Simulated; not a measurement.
System: In2Au (Fm-3m), space group Fm-3m.

```
In Au
1.0
     0.00000    3.26906    3.26906
     3.26906    0.00000    3.26906
     3.26906    3.26906    0.00000
In Au
2 1
Direct
  0.25000 0.25000 0.25000
  0.75000 0.75000 0.75000
  0.00000 0.00000 0.00000
```

Computed with an electronic-structure code: DFT PBEsol, scalar-relativistic, plane waves, PAW. Settings: cutoff 420 eV, 6×6×6 k-mesh, Methfessel-Paxton occupations, smearing width 0.2 eV, 8×8×8 scattering mesh, 2×2×2 q-mesh. The resistivity is not converged: the component that moves most changes by 47 % between the two finest meshes at 300 K. No spin–orbit coupling, which matters for Au.

Phonon-limited, linearised Boltzmann equation on a 8x8x8 mesh.

**Question.** Predict the resistivity against temperature.

Above the Debye range the phonon population grows as T, and so does the scattering: the resistivity is close to linear in T. The resistivity, along x is 10.2 μΩ cm at 300 K, going as T^1.0 above 200 K.

The resistivity, along x by temperature:

| temperature (K) | resistivity, along x (μΩ cm) |
| --- | --- |
| 20 | 0.128 |
| 50 | 1.07 |
| 80 | 2.27 |
| 100 | 3.06 |
| 150 | 4.94 |
| 200 | 6.75 |
| 273 | 9.30 |
| 300 | 10.2 |
| 400 | 13.6 |
| 500 | 17.0 |
| 600 | 20.4 |
| 800 | 27.1 |

The run (DFPT phonons and electron-phonon coupling, PBEsol, In2Au, 3 atoms, k-mesh 6×6×6, cutoff 420 eV, q-mesh 2×2×2, dense mesh 8×8×8) took 58 s on 8 threads of Arm Neoverse V1, shared host.

[Logs are printed without paths, hosts, clocks, repeated set-up lines and the standing remarks that a program may print on its own settings, such as how far it seeks lower states.]

[Hosts, paths, dates, database ids (printed as entryN), source tags and the programs' standing remarks are cut or masked in the printed files.]
